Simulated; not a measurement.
**Magnetic state of Li2MnO2 from several starts**

Aim: find out whether Li2MnO2 carries moments, and which collinear order costs least.

Calculated with an electronic-structure code; LDA with U = 5.2 eV on Mn d; plane-wave spin-polarised DFT, collinear, default PAW files, self-consistent single point.

Report form: the programs' logs are mostly left out.

### Step 1. The starting structure

It takes space group P-3m1 (No. 164, trigonal). The conventional cell has a = 3.195 Å, b = 3.195 Å, c = 5.303 Å, α = 90.00°, β = 90.00°, γ = 120.00°. Nearest to Li lie 4 O at 1.91 to 1.99 Å. Nearest to Mn lie 6 O at 2.27 Å. Nearest to O lie 4 Li at 1.91 to 1.99 Å and 3 Mn at 2.27 Å. Farther neighbours and most contacts between anions are not listed.

### Step 2. Order 1, typed as ferro +

The density is converged from the given moments; the state reached depends on that start.

All moments start parallel, the simplest order.

File input.yaml:

```yaml
crystal:
  lattice:
    - [3.195, 0.0, 0.0]
    - [-1.5975, 2.7669511651, 0.0]
    - [0.0, 0.0, 5.303]
  atoms:
    - { symbol: Li, position: [0.6666666667, 0.3333333333, 0.391] }
    - { symbol: Li, position: [0.3333333333, 0.6666666667, 0.609] }
    - { symbol: Mn, position: [0.0, 0.0, 0.0], spin: 4.5 }
    - { symbol: O, position: [0.3333333333, 0.6666666667, 0.249] }
    - { symbol: O, position: [0.6666666667, 0.3333333333, 0.751] }
magnetization:
  spin_polarized: true
kpoints:
  mp_grid: { grid: [8, 8, 4] }
hamiltonian:
  xc: lda
  hubbard:
    sites: [{ species: Mn, l: d, u_eff: 5.2 }]
    projectors: ortho-atomic
scf:
  occupations: { method: fermi_dirac, width: 0.1 }
checkpoint:
  write: ground.run
  compress: false
  write_wavefunctions: false
  write_every: 100000
```

Command:

```sh
> dft run input.yaml --threads 4 --pin off --max-ram 8192MiB --backend cpu --events-out ev --progress --plain --runs-dir out
```

Run time: 0.67 s. Hardware: 4 threads of AMD EPYC 9B45 (Zen 5), shared host; peak memory 0.4 GiB.

Site moment by atom:

```
atom  site moment (μB)
 Li1              0.00
 Li2              0.00
 Mn3              4.30
  O4              0.07
  O5              0.07
```

The run ends ferromagnetic, with moments up to 4.30 μB.

### Step 3. Run 2 (antiferro q=(1/2,0,0) +−)

Wavevectors q are in fractions of the reciprocal vectors of the first cell as typed.

Opposed moments come next; the k mesh has the same density, so that energies compare.

The shells start from the occupation matrices of the lowest run so far, in the hope that the orders share one orbital state.

This order needs a doubled cell of 10 atoms.

File input.yaml:

```yaml
crystal:
  lattice:
    - [6.39, 0.0, 0.0]
    - [-1.5975, 2.7669511651, 0.0]
    - [0.0, 0.0, 5.303]
  atoms:
    - { symbol: Li, position: [0.3333333334, 0.3333333333, 0.391] }
    - { symbol: Li, position: [0.8333333333, 0.3333333333, 0.391] }
    - { symbol: Li, position: [0.1666666666, 0.6666666667, 0.609] }
    - { symbol: Li, position: [0.6666666666, 0.6666666667, 0.609] }
    - { symbol: Mn, position: [0.0, 0.0, 0.0], spin: 4.5 }
    - { symbol: Mn, position: [0.5, 0.0, 0.0], spin: -4.5 }
    - { symbol: O, position: [0.1666666666, 0.6666666667, 0.249] }
    - { symbol: O, position: [0.6666666666, 0.6666666667, 0.249] }
    - { symbol: O, position: [0.3333333334, 0.3333333333, 0.751] }
    - { symbol: O, position: [0.8333333333, 0.3333333333, 0.751] }
magnetization:
  spin_polarized: true
kpoints:
  mp_grid: { grid: [4, 8, 4] }
hamiltonian:
  xc: lda
  hubbard:
    occupation_matrices:
      a2_more:
        matrix:
          - [0.998, 0.0, 0.0, 0.0, 0.0]
          - [0.0, 0.9973, 0.0, 0.0, -0.0005]
          - [0.0, 0.0, 0.9973, -0.0005, 0.0]
          - [0.0, 0.0, -0.0005, 0.9976, 0.0]
          - [0.0, -0.0005, 0.0, 0.0, 0.9976]
      a2_less:
        matrix:
          - [0.029, 0.0, 0.0, 0.0, 0.0]
          - [0.0, 0.0719, 0.0, 0.0, 0.0289]
          - [0.0, 0.0, 0.0719, 0.0289, 0.0]
          - [0.0, 0.0, 0.0289, 0.0504, 0.0]
          - [0.0, 0.0289, 0.0, 0.0, 0.0504]
    sites:
      - { site: 4, l: d, u_eff: 5.2, starting_ns: [{ spin: up, occupation_matrix: a2_more }, { spin: down, occupation_matrix: a2_less }] }
      - { site: 5, l: d, u_eff: 5.2, starting_ns: [{ spin: up, occupation_matrix: a2_less }, { spin: down, occupation_matrix: a2_more }] }
    projectors: ortho-atomic
scf:
  occupations: { method: fermi_dirac, width: 0.1 }
  lower_state_search: "off"
checkpoint:
  write: ground.run
  compress: false
  write_wavefunctions: false
  write_every: 100000
```

The job ended after 2.3 s (4 threads; peak memory 0.72 GiB; 8.7 s of CPU time).

Site moment by atom:

```
atom  site moment (μB)
 Li1              0.00
 Li2              0.00
 Li3              0.00
 Li4              0.00
 Mn5              4.30
 Mn6             -4.30
  O7              0.02
  O8             -0.02
  O9             -0.02
 O10              0.02
```

The run ends antiferromagnetic, with moments up to 4.30 μB, 2.76 meV an atom below the first run in free energy.

### Step 4. Order 3, typed as antiferro q=(0,1/2,1/2) +−

A self-consistent run from these starting moments shows which magnetic state they lead to.

To compare like with like, the orbital state of the lowest run so far is carried over.

The cell is doubled to 10 atoms to hold this order.

This run holds the same structure in another cell (a 6.390 → 3.195 Å, b 3.195 → 6.390 Å, c 5.303 → 6.191 Å, α 90.0 → 58.9°, β 90.0 → 105.0°).

File input.yaml:

```yaml
crystal:
  lattice:
    - [3.195, 0.0, 0.0]
    - [-3.195, 5.5339023302, 0.0]
    - [-1.5975, 2.7669511651, 5.303]
  atoms:
    - { symbol: Li, position: [0.6666666667, 0.9711666666, 0.391] }
    - { symbol: Li, position: [0.6666666667, 0.4711666666, 0.391] }
    - { symbol: Li, position: [0.3333333333, 0.0288333333, 0.609] }
    - { symbol: Li, position: [0.3333333333, 0.5288333333, 0.609] }
    - { symbol: Mn, position: [0.0, 0.0, 0.0], spin: 4.5 }
    - { symbol: Mn, position: [0.0, 0.5, 0.0], spin: -4.5 }
    - { symbol: O, position: [0.3333333333, 0.2088333333, 0.249] }
    - { symbol: O, position: [0.3333333333, 0.7088333333, 0.249] }
    - { symbol: O, position: [0.6666666667, 0.7911666666, 0.751] }
    - { symbol: O, position: [0.6666666667, 0.2911666666, 0.751] }
magnetization:
  spin_polarized: true
kpoints:
  mp_grid: { grid: [8, 8, 8] }
hamiltonian:
  xc: lda
  hubbard:
    occupation_matrices:
      a2_more:
        matrix:
          - [0.9977, -0.0003, -0.0001, 0.0001, 0.0002]
          - [-0.0003, 0.997, 0.0002, -0.0001, -0.0002]
          - [-0.0001, 0.0002, 0.9968, 0.0, -0.0001]
          - [0.0001, -0.0001, 0.0, 0.997, 0.0001]
          - [0.0002, -0.0002, -0.0001, 0.0001, 0.9972]
      a2_less:
        matrix:
          - [0.0303, 0.0009, 0.0005, 0.0001, 0.0001]
          - [0.0009, 0.0726, -0.001, 0.0002, 0.0283]
          - [0.0005, -0.001, 0.0738, 0.0281, 0.0002]
          - [0.0001, 0.0002, 0.0281, 0.0497, 0.0]
          - [0.0001, 0.0283, 0.0002, 0.0, 0.0497]
    sites:
      - { site: 4, l: d, u_eff: 5.2, starting_ns: [{ spin: up, occupation_matrix: a2_more }, { spin: down, occupation_matrix: a2_less }] }
      - { site: 5, l: d, u_eff: 5.2, starting_ns: [{ spin: up, occupation_matrix: a2_less }, { spin: down, occupation_matrix: a2_more }] }
    projectors: ortho-atomic
scf:
  occupations: { method: fermi_dirac, width: 0.1 }
  lower_state_search: "off"
checkpoint:
  write: ground.run
  compress: false
  write_wavefunctions: false
  write_every: 100000
```

The job ended after 12 s (4 threads; peak memory 2 GiB; 45 s of CPU time).

Site moment by atom:

```
atom  site moment (μB)
 Li1              0.00
 Li2              0.00
 Li3              0.00
 Li4              0.00
 Mn5              4.30
 Mn6             -4.30
  O7             -0.02
  O8              0.02
  O9             -0.02
 O10              0.02
```

The run ends antiferromagnetic, with moments up to 4.30 μB, 2.76 meV an atom below the first run in free energy.

### Step 5. Run 4 (antiferro q=(0,1/2,0) +−)

The shells start from the occupation matrices of the lowest run so far, in the hope that the orders share one orbital state.

This order needs a doubled cell of 10 atoms.

This run holds the same structure in another cell (c 6.191 → 5.303 Å, α 58.9 → 90.0°, β 105.0 → 90.0°).

File input.yaml:

```yaml
crystal:
  lattice:
    - [3.195, 0.0, 0.0]
    - [-3.195, 5.5339023302, 0.0]
    - [0.0, 0.0, 5.303]
  atoms:
    - { symbol: Li, position: [0.6666666667, 0.1666666666, 0.391] }
    - { symbol: Li, position: [0.6666666667, 0.6666666666, 0.391] }
    - { symbol: Li, position: [0.3333333333, 0.3333333334, 0.609] }
    - { symbol: Li, position: [0.3333333333, 0.8333333333, 0.609] }
    - { symbol: Mn, position: [0.0, 0.0, 0.0], spin: 4.5 }
    - { symbol: Mn, position: [0.0, 0.5, 0.0], spin: -4.5 }
    - { symbol: O, position: [0.3333333333, 0.3333333334, 0.249] }
    - { symbol: O, position: [0.3333333333, 0.8333333333, 0.249] }
    - { symbol: O, position: [0.6666666667, 0.1666666666, 0.751] }
    - { symbol: O, position: [0.6666666667, 0.6666666666, 0.751] }
magnetization:
  spin_polarized: true
kpoints:
  mp_grid: { grid: [8, 4, 4] }
hamiltonian:
  xc: lda
  hubbard:
    occupation_matrices:
      a2_more:
        matrix:
          - [0.9977, 0.0, 0.0003, -0.0003, 0.0]
          - [0.0, 0.9967, 0.0, 0.0, 0.0001]
          - [0.0003, 0.0, 0.997, -0.0002, 0.0]
          - [-0.0003, 0.0, -0.0002, 0.9973, 0.0]
          - [0.0, 0.0001, 0.0, 0.0, 0.997]
      a2_less:
        matrix:
          - [0.0303, 0.0, -0.001, -0.0001, 0.0]
          - [0.0, 0.0744, 0.0, 0.0, 0.0279]
          - [-0.001, 0.0, 0.0721, 0.0284, 0.0]
          - [-0.0001, 0.0, 0.0284, 0.0497, 0.0]
          - [0.0, 0.0279, 0.0, 0.0, 0.0496]
    sites:
      - { site: 4, l: d, u_eff: 5.2, starting_ns: [{ spin: up, occupation_matrix: a2_more }, { spin: down, occupation_matrix: a2_less }] }
      - { site: 5, l: d, u_eff: 5.2, starting_ns: [{ spin: up, occupation_matrix: a2_less }, { spin: down, occupation_matrix: a2_more }] }
    projectors: ortho-atomic
scf:
  occupations: { method: fermi_dirac, width: 0.1 }
  lower_state_search: "off"
checkpoint:
  write: ground.run
  compress: false
  write_wavefunctions: false
  write_every: 100000
```

Elapsed: 2.3 s, on 4 threads; peak memory 0.72 GiB; 8.5 s of CPU time.

The run ends antiferromagnetic, with moments up to 4.30 μB, 2.76 meV an atom below the first run in free energy.

### Step 6. Start 5: antiferro q=(1/2,0,1/2) +−

To compare like with like, the orbital state of the lowest run so far is carried over.

The cell is doubled to 10 atoms to hold this order.

This run holds the same structure in another cell (a 3.195 → 6.390 Å, b 6.390 → 3.195 Å, c 5.303 → 6.191 Å, α 90.0 → 105.0°, β 90.0 → 58.9°).

input.yaml, the sections that differ from step 5:

```yaml
crystal:
  lattice:
    - [6.39, 0.0, 0.0]
    - [-1.5975, 2.7669511651, 0.0]
    - [3.195, 0.0, 5.303]
  atoms:
    - { symbol: Li, position: [0.1378333333, 0.3333333333, 0.391] }
    - { symbol: Li, position: [0.6378333333, 0.3333333333, 0.391] }
    - { symbol: Li, position: [0.8621666666, 0.6666666667, 0.609] }
    - { symbol: Li, position: [0.3621666666, 0.6666666667, 0.609] }
    - { symbol: Mn, position: [0.0, 0.0, 0.0], spin: 4.5 }
    - { symbol: Mn, position: [0.5, 0.0, 0.0], spin: -4.5 }
    - { symbol: O, position: [0.0421666666, 0.6666666667, 0.249] }
    - { symbol: O, position: [0.5421666666, 0.6666666667, 0.249] }
    - { symbol: O, position: [0.9578333334, 0.3333333333, 0.751] }
    - { symbol: O, position: [0.4578333333, 0.3333333333, 0.751] }
kpoints:
  mp_grid: { grid: [8, 8, 8] }
# magnetization, hamiltonian, scf, checkpoint: as in step 5
```

The job ended after 14 s (4 threads; peak memory 2 GiB).

The run ends antiferromagnetic, with moments up to 4.30 μB, 2.76 meV an atom below the first run in free energy.

### Step 7. Start 6: antiferro q=(0,0,1/2) +−

To compare like with like, the orbital state of the lowest run so far is carried over.

This order needs a doubled cell of 10 atoms.

This run holds the same structure in another cell (a 6.390 → 3.195 Å, c 6.191 → 10.606 Å, α 105.0 → 90.0°, β 58.9 → 90.0°).

File input.yaml:

```yaml
crystal:
  lattice:
    - [3.195, 0.0, 0.0]
    - [-1.5975, 2.7669511651, 0.0]
    - [0.0, 0.0, 10.606]
  atoms:
    - { symbol: Li, position: [0.6666666667, 0.3333333333, 0.1955] }
    - { symbol: Li, position: [0.6666666667, 0.3333333333, 0.6955] }
    - { symbol: Li, position: [0.3333333333, 0.6666666667, 0.3045] }
    - { symbol: Li, position: [0.3333333333, 0.6666666667, 0.8045] }
    - { symbol: Mn, position: [0.0, 0.0, 0.0], spin: 4.5 }
    - { symbol: Mn, position: [0.0, 0.0, 0.5], spin: -4.5 }
    - { symbol: O, position: [0.3333333333, 0.6666666667, 0.1245] }
    - { symbol: O, position: [0.3333333333, 0.6666666667, 0.6245] }
    - { symbol: O, position: [0.6666666667, 0.3333333333, 0.3755] }
    - { symbol: O, position: [0.6666666667, 0.3333333333, 0.8755] }
magnetization:
  spin_polarized: true
kpoints:
  mp_grid: { grid: [8, 8, 2] }
hamiltonian:
  xc: lda
  hubbard:
    occupation_matrices:
      a2_more:
        matrix:
          - [0.9977, -0.0003, -0.0001, 0.0001, 0.0002]
          - [-0.0003, 0.997, 0.0002, -0.0001, -0.0002]
          - [-0.0001, 0.0002, 0.9968, 0.0, -0.0001]
          - [0.0001, -0.0001, 0.0, 0.997, 0.0001]
          - [0.0002, -0.0002, -0.0001, 0.0001, 0.9972]
      a2_less:
        matrix:
          - [0.0303, 0.0009, 0.0005, 0.0, 0.0001]
          - [0.0009, 0.0726, -0.001, 0.0002, 0.0283]
          - [0.0005, -0.001, 0.0738, 0.028, 0.0002]
          - [0.0, 0.0002, 0.028, 0.0497, 0.0]
          - [0.0001, 0.0283, 0.0002, 0.0, 0.0497]
    sites:
      - { site: 4, l: d, u_eff: 5.2, starting_ns: [{ spin: up, occupation_matrix: a2_more }, { spin: down, occupation_matrix: a2_less }] }
      - { site: 5, l: d, u_eff: 5.2, starting_ns: [{ spin: up, occupation_matrix: a2_less }, { spin: down, occupation_matrix: a2_more }] }
    projectors: ortho-atomic
scf:
  occupations: { method: fermi_dirac, width: 0.1 }
  lower_state_search: "off"
checkpoint:
  write: ground.run
  compress: false
  write_wavefunctions: false
  write_every: 100000
```

Wall time 2 s (4 threads); peak memory 0.79 GiB; 7.4 s of CPU time.

The run ends antiferromagnetic, with moments up to 4.30 μB, 0.166 meV an atom below the first run in free energy.

### Step 8. Start 7: antiferro q=(0,1/2,1/2) +−

The same order again, its shells started from the orbital state of the lowest run.

input.yaml, the sections that differ from step 7:

```yaml
crystal:
  lattice:
    - [3.195, 0.0, 0.0]
    - [-3.195, 5.5339023302, 0.0]
    - [-1.5975, 2.7669511651, 5.303]
  atoms:
    - { symbol: Li, position: [0.6666666667, 0.9711666666, 0.391] }
    - { symbol: Li, position: [0.6666666667, 0.4711666666, 0.391] }
    - { symbol: Li, position: [0.3333333333, 0.0288333333, 0.609] }
    - { symbol: Li, position: [0.3333333333, 0.5288333333, 0.609] }
    - { symbol: Mn, position: [0.0, 0.0, 0.0], spin: 4.5 }
    - { symbol: Mn, position: [0.0, 0.5, 0.0], spin: -4.5 }
    - { symbol: O, position: [0.3333333333, 0.2088333333, 0.249] }
    - { symbol: O, position: [0.3333333333, 0.7088333333, 0.249] }
    - { symbol: O, position: [0.6666666667, 0.7911666666, 0.751] }
    - { symbol: O, position: [0.6666666667, 0.2911666666, 0.751] }
kpoints:
  mp_grid: { grid: [8, 8, 8] }
# magnetization, hamiltonian, scf, checkpoint: as in step 7
```

It took 13 s on 4 threads; peak memory 2 GiB.

The run ends antiferromagnetic, with moments up to 4.30 μB, 2.76 meV an atom below the first run in free energy.

It ends on the same state as the earlier run of this order.

### Step 9. Order 8, typed as antiferro q=(1/2,0,0) +−

The same order again, its shells started from the orbital state of the lowest run.

input.yaml, the sections that differ from step 8:

```yaml
crystal:
  lattice:
    - [6.39, 0.0, 0.0]
    - [-1.5975, 2.7669511651, 0.0]
    - [0.0, 0.0, 5.303]
  atoms:
    - { symbol: Li, position: [0.3333333334, 0.3333333333, 0.391] }
    - { symbol: Li, position: [0.8333333333, 0.3333333333, 0.391] }
    - { symbol: Li, position: [0.1666666666, 0.6666666667, 0.609] }
    - { symbol: Li, position: [0.6666666666, 0.6666666667, 0.609] }
    - { symbol: Mn, position: [0.0, 0.0, 0.0], spin: 4.5 }
    - { symbol: Mn, position: [0.5, 0.0, 0.0], spin: -4.5 }
    - { symbol: O, position: [0.1666666666, 0.6666666667, 0.249] }
    - { symbol: O, position: [0.6666666666, 0.6666666667, 0.249] }
    - { symbol: O, position: [0.3333333334, 0.3333333333, 0.751] }
    - { symbol: O, position: [0.8333333333, 0.3333333333, 0.751] }
kpoints:
  mp_grid: { grid: [4, 8, 4] }
# magnetization, hamiltonian, scf, checkpoint: as in step 8
```

The job ended after 3.5 s (4 threads; peak memory 0.85 GiB).

The run ends antiferromagnetic, with moments up to 4.30 μB, 2.76 meV an atom below the first run in free energy.

It ends on the same state as the earlier run of this order.

(Part 1 of 2 ends here.)

[Logs and program files are shortened in this print: banners, set-up blocks, solver, clock and traceback lines can be left out without a mark of their own.]

[Logs are printed without paths, hosts, clocks, repeated set-up lines and the standing remarks that a program may print on its own settings, such as how far it seeks lower states.]

[Hosts, paths, dates, database ids (printed as entryN), source tags and the programs' standing remarks are cut or masked in the printed files.]

[Where a cell is said to come from a database of computed structures, the database is the Materials Project.]
